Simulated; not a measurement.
# Optical response of PbSe (Clausthalite)

Aim: the dielectric function of PbSe (Clausthalite), and the optical constants that follow from it.

Method: DFT, PBE, plane-wave PAW, default files, scalar-relativistic, independent-particle optical response without local fields.

**Measured values to reproduce.**

“Multiple valence bands convergence and strong phonon scattering lead to high thermoelectric performance in p-type PbSe” (2022, pmc:9296461) reports for PbSe, cubic rock salt, by infrared diffuse reflectance (undoped, melt-grown polycrystalline PbSe, 300 K): band gap (optical gap from Kubelka-Munk analysis) about 0.24 eV [optical gap from Kubelka-Munk diffuse reflectance of a polycrystalline sample …].

### Step 1. Starting point

The structure is cubic, space group Fm-3m (No. 225). The conventional cell has a = 6.121 Å, b = 6.121 Å, c = 6.121 Å, α = 90.00°, β = 90.00°, γ = 90.00°. Pb has 6 Se at 3.06 Å nearest. Se has 6 Pb at 3.06 Å nearest. Farther neighbours and most contacts between anions are not listed.

### Step 2. Ground state and bands

The self-consistent density comes first; it also tells whether there is a gap, which decides the occupations and the need for a Drude term.

This step: DFT, PBE, plane-wave PAW, default files, scalar-relativistic, ground state.

File input.yaml:

```yaml
crystal:
  lattice:
    - [0.0, 3.06065, 3.06065]
    - [3.06065, 0.0, 3.06065]
    - [3.06065, 3.06065, 0.0]
  atoms:
    - { symbol: Pb, position: [0.0, 0.0, 0.0] }
    - { symbol: Se, position: [0.5, 0.5, 0.5] }
kpoints:
  mp_grid: { grid: [7, 7, 7] }
  band_path:
    path:
      - [[0.0, 0.0, 0.0], [0.5, 0.0, 0.5], [0.5, 0.25, 0.75], [0.375, 0.375, 0.75], [0.0, 0.0, 0.0], [0.5, 0.5, 0.5], [0.625, 0.25, 0.625], [0.5, 0.25, 0.75], [0.5, 0.5, 0.5], [0.375, 0.375, 0.75]]
      - [[0.625, 0.25, 0.625], [0.5, 0.0, 0.5]]
    npoints: 5
scf:
  occupations: { method: fermi_dirac, width: 0.05 }
  n_extra_bands: 6
hamiltonian:
  xc: pbe
  pseudopotentials: { kind: paw }
output:
  forces: true
  stress: true
  populations: true
  write_bands: true
```

Run with:

```
dft run input.yaml --threads 4 --pin off --max-ram 8192MiB --backend cpu --events-out ev --progress --plain --runs-dir out
```

Numbers of over 12 decimals in the logs are rounded to 6 here.

The program printed:

```text
scf.n_extra_bands = 6 over 15 filled bands (N_el = 30.0): the run solves 21 bands
Engine: dft, x86_64-unknown-linux-gnu
Pseudopotentials: kind: paw
Pseudopotential: Pb, paw, valence charge 14, recommended cutoff 420 eV (normal), Pb.paw
Pseudopotential: Se, paw, valence charge 16, recommended cutoff 420 eV (normal), Se.paw
Functional definition: PBE
  parameter kappa = 0.804
  parameter beta = 0.066725
  exchange = pbe_x(kappa = kappa, mu = beta*pi^2/3)
  correlation = pbe_c(beta = beta)
Crystal: 2 atoms, lattice volume = 57.342 Å³
Basis set: ecut = 420 eV, 1139 PW (Γ), exchange–correlation on 60×60×60 points (8 copies of the dense FFT grid, shifted against one another)
Bands: 21, of which v1, the nominal top of the filled ones, is band 15 counted from 1 (14 counted from 0)
Symmetry: 48 space group operations
Space group: Fm-3m (ITA 225), of the structure as read, at distance tolerance 3.9e-5 Å
k-points: 20 of 343
Non-local potential: Pb, projectors of the file, l = 0: 2, l = 1: 2, l = 2: 2, l = 3: 2
Non-local potential: Se, projectors of the file, l = 0: 2, l = 1: 2, l = 2: 3, l = 3: 1
PAW form: soft (Blöchl's): semilocal exchange-correlation on the pseudo side does not see the compensation charge
PAW one-centre angular grid: Pb, 590 points (default); XC on 64 Gauss nodes
PAW one-centre angular grid: Se, 590 points (default); XC on 64 Gauss nodes
Initial density: superposition of atomic densities (neutral atoms: chi_scale 0, normalization atom), corrected by the library's trained network
Initial wavefunctions: pseudopotential atomic-orbital guess
Functional: x = pbe(κ = 0.804, μ = 0.219515), c = pbe(β = 0.066725)
SCF iter   1: F=—  HF=-17376.605640 eV  |F-HF|=—  |Δ(HF+E_count)|=         —  Δρ=5.34e-4  dr2=1.65e-4  ethr=1.77e-3  ⟨swp⟩=6.3  Hψ=2080  notcnv=0  defer=1
preconditioner: auto → none  [insulator: Δε(μ)=0.862 eV  Ē_g=17.130 eV  σ=0.050 eV  W_gap=1.00  n_scr=14 (ndim 8)  ℏωp=21.9 eV  f_vac=0.019  D(μ)=0.00/eV (n_scr^D=0)  ε∞_Penn≈2.6]
SCF iter   2: F=—  HF=-17376.604836 eV  |F-HF|=—  |Δ(HF+E_count)|=   8.04e-4  Δρ=3.49e-4  dr2=4.29e-5  ethr=5.50e-7  ⟨swp⟩=2.4  Hψ=902  notcnv=0  defer=4
SCF iter   3: F=—  HF=-17376.604836 eV  |F-HF|=—  |Δ(HF+E_count)|=   5.09e-7  Δρ=1.84e-4  dr2=9.39e-6  ethr=1.43e-7  ⟨swp⟩=2.0  Hψ=645  notcnv=0  defer=4
SCF iter   4: F=—  HF=-17376.604855 eV  |F-HF|=—  |Δ(HF+E_count)|=   1.93e-5  Δρ=4.53e-5  dr2=1.49e-6  ethr=3.13e-8  ⟨swp⟩=2.0  Hψ=688  notcnv=0  defer=4
SCF iter   5: F=—  HF=-17376.604854 eV  |F-HF|=—  |Δ(HF+E_count)|=   6.84e-7  Δρ=1.67e-5  dr2=2.25e-7  ethr=4.95e-9  ⟨swp⟩=2.3  Hψ=632  notcnv=0  defer=4
SCF iter   6: F=-17376.604854 eV  HF=-17376.604854 eV  |F-HF|=9.70e-8  |Δ(HF+E_count)|=   9.24e-8  Δρ=9.99e-6  dr2=7.48e-8  ethr=3.33e-10  ⟨swp⟩=7.5  Hψ=1807  notcnv=0
SCF 1 converged in 6 iterations: F = -17376.604854 eV  dr2 = 7.48e-8
  greatest PAW one-centre occupation: 1.000 electrons in one spin orbital (limit 2), on the Se atom at site 1 (counted from 0), in its partial waves of l = 2
NSCF: frozen V_eff on 52 k-points
SCF converged after 6 iterations
Free energy (F): -17376.604854 eV
Harris-Foulkes:  -17376.604854 eV  (|F-HF|=9.70e-8)
Internal energy: -17376.604845 eV  (E = F + TS)
E sigma→0 (E₀):  -17376.604850 eV
Entropy (-TS):   -0.000009 eV (-0.004 meV/atom)
Fermi energy:    9.214992 eV
--- Per-component energies (eV) ---
  E_band       = -425.170182
  E_kinetic    = 406.250990
  E_local      = -3527.465328  (includes V_loc(G=0)·N_el)
  E_nonlocal   = -245.929610
  E_hartree    = 1642.770568
  E_xc         = -325.829937
  E_vxc        = -231.545679  (∫ρ·V_xc dr)
  E_paw        = -12314.693767  (= ΣΔE_a)
  E_vpaw       = -112.004724  (= ΣTr[D̂ρ^β])
  E_aug_tail   = -0.000502  (compensation charges beyond the density's cutoff)
  E_ewald      = -3011.707258
  E_smearing   = -0.000009  (= −TS)
  E_closure    = -0.000000  (closes the sum)
  Σ components = -17376.604854   (vs F -17376.604854, Δ=0.00e0)
--- Forces (eV/Å), atoms counted from 1 ---
  atom   1  Pb    -0.00000000    -0.00000000    -0.00000000
  atom   2  Se     0.00000000    -0.00000000    -0.00000000
  max |Σ_I F_I| component: 1.77e-30 eV/Å
--- Stress (GPa, compression-positive) ---
        2.377180      -0.000000      -0.000000
        0.000000       2.377180       0.000000
        0.000000       0.000000       2.377180
  P = ⅓ Tr σ = 2.3772 GPa (23.772 kbar)
--- Band table (eV; the first three rows and the last of 20) ---
  k-point 0: bands = [... 11 lower, 2.7318, 7.1460, 7.1460, 7.1460, 13.7409, 13.7409, 13.7409, 15.5502, ... 2 higher]
  k-point 1: bands = [... 11 lower, 2.2293, 7.1995, 7.1995, 7.4962, 12.4563, 12.9068, 12.9068, 15.3536, ... 2 higher]
  k-point 2: bands = [... 11 lower, 1.2000, 7.3521, 7.3521, 8.1442, 10.8200, 11.6517, 11.6517, 15.7589, ... 2 higher]
  k-point 19: bands = [... 11 lower, 0.9426, 4.6794, 5.3444, 7.9615, 11.1146, 13.5521, 14.1538, 16.0022, ... 2 higher]
--- Löwdin populations: 2 sites ---
  site symbol       q [e]
     0     Pb     13.5616
     1     Se     16.3840
  spilling = 0.001812 (of n_electrons = 30.000000)
```

It took 0.99 s on 4 threads of Intel Xeon Platinum 8259CL at 2.50GHz (Skylake/Cascade Lake), shared host; peak memory 0.4 GiB; 3 s of CPU time.

This step gave:

| Property | Result |
| --- | --- |
| free energy | -17376.6049 eV |
| Fermi energy | 9.215 eV |
| gap by band count | 0.8614 eV |
| electrons | 30 |
| symmetry operations | 48 |
| pressure | 2.377 GPa |
| volume | 57.34 Å³ |
| gap on the path | 0.2871 eV |
| least direct gap on the path | 0.2871 eV |

There is a gap, 0.29 eV on the path, so no carriers' term is needed. The cell is left with a pressure of 2.4 GPa, as it stands unrelaxed at this level.

The electronic bands at the labelled points (eV, zero at the Fermi level; v1 is the highest filled band, c1 the lowest empty one):

```csv
point,v4,v3,v2,v1,c1,c2,c3,c4
Γ,-6.48,-2.07,-2.07,-2.07,4.53,4.53,4.53,6.33
0.60 of the way,-7.69,-3.00,-3.00,-2.74,3.09,4.06,4.77,4.77
X,-7.56,-5.17,-3.42,-3.42,3.51,5.42,5.42,5.86
0.60 of the way,-8.00,-4.88,-3.88,-2.07,3.11,4.08,5.40,6.19
W,-8.19,-4.42,-4.42,-0.98,1.70,4.76,4.76,7.54
0.40 of the way,-8.20,-4.64,-3.97,-1.39,2.13,4.37,5.06,6.63
K,-8.21,-4.76,-2.92,-2.58,3.20,3.83,5.25,5.64
0.40 of the way,-8.28,-3.45,-1.65,-0.68,0.97,1.88,4.13,7.47
Γ,-6.48,-2.07,-2.07,-2.07,4.53,4.53,4.53,6.33
0.40 of the way,-7.38,-1.97,-1.97,-1.47,2.54,3.17,3.17,6.18
L,-8.98,-1.66,-1.66,-0.18,0.10,1.51,1.51,8.36
0.40 of the way,-8.82,-2.94,-2.06,-1.26,1.24,2.14,3.19,7.60
U,-8.21,-4.76,-2.92,-2.58,3.20,3.83,5.25,5.64
0.40 of the way,-8.21,-4.71,-3.62,-1.80,2.55,4.17,5.17,6.16
W,-8.19,-4.42,-4.42,-0.98,1.70,4.76,4.76,7.54
0.40 of the way,-8.53,-3.77,-3.49,-1.01,1.36,3.78,4.30,7.37
L,-8.98,-1.66,-1.66,-0.18,0.10,1.51,1.51,8.36
0.60 of the way,-8.63,-3.77,-2.38,-1.81,2.01,2.72,4.18,6.92
K,-8.21,-4.76,-2.92,-2.58,3.20,3.83,5.25,5.64
jump to U,-8.21,-4.76,-2.92,-2.58,3.20,3.83,5.25,5.64
0.40 of the way,-7.86,-5.02,-3.24,-3.08,3.67,4.72,5.12,5.62
X,-7.56,-5.17,-3.42,-3.42,3.51,5.42,5.42,5.86
```

The electronic bands as a text plot (rows in eV, shown from -8.2 to 6.1 only):

```
    5.8 | ++     +++    ++                     +             + ++
    5.2 |      ++++ ++++++                     +++           ++++
    4.6 |++++++      +++  ++     ++           +  +++        +
    4.0 |    ++    ++   ++  +++++  ++        + ++   +      + ++
    3.4 |      ++++      +      +    +      + ++     ++   + +++++
    2.8 | ++ ++     +   + ++         +       ++ +    ++    ++
    2.2 |            + +      ++      ++   +++         + +++
    1.6 |   +         +   ++++++      ++++++     ++++  +++
    1.0 |                   ++              +        ++   +
    0.4 |                               +  +           + +
   -0.1 |                                ++             +
   -0.7 |                   ****      ***  *      ****** *
   -1.3 | ***        ***  **         *      *    *        *
   -1.9 |***        *       ******************  *      *****
   -2.5 |   ***    *    ****  ***            ***     **    ***
   -3.1 |    **** *     **                  *  *     **   *  ****
   -3.7 |        ****  *    **               *  *   *      *
   -4.3 |      **    **   **                  *  ***        *
   -4.9 |        ***** ***                     **            ****
   -5.5 |
   -6.1 |
   -6.7 |***                    *****
   -7.3 |   *    *                   *
   -7.9 |    **** ****        **      **                      ***
         Γ       X    W  K        Γ      L     U  W     L   K|U X
```

[end of part 1 of 2]

[Logs are printed without paths, hosts, clocks, repeated set-up lines and the standing remarks that a program may print on its own settings, such as how far it seeks lower states.]

[Hosts, paths, dates, database ids (printed as entryN), source tags and the programs' standing remarks are cut or masked in the printed files.]
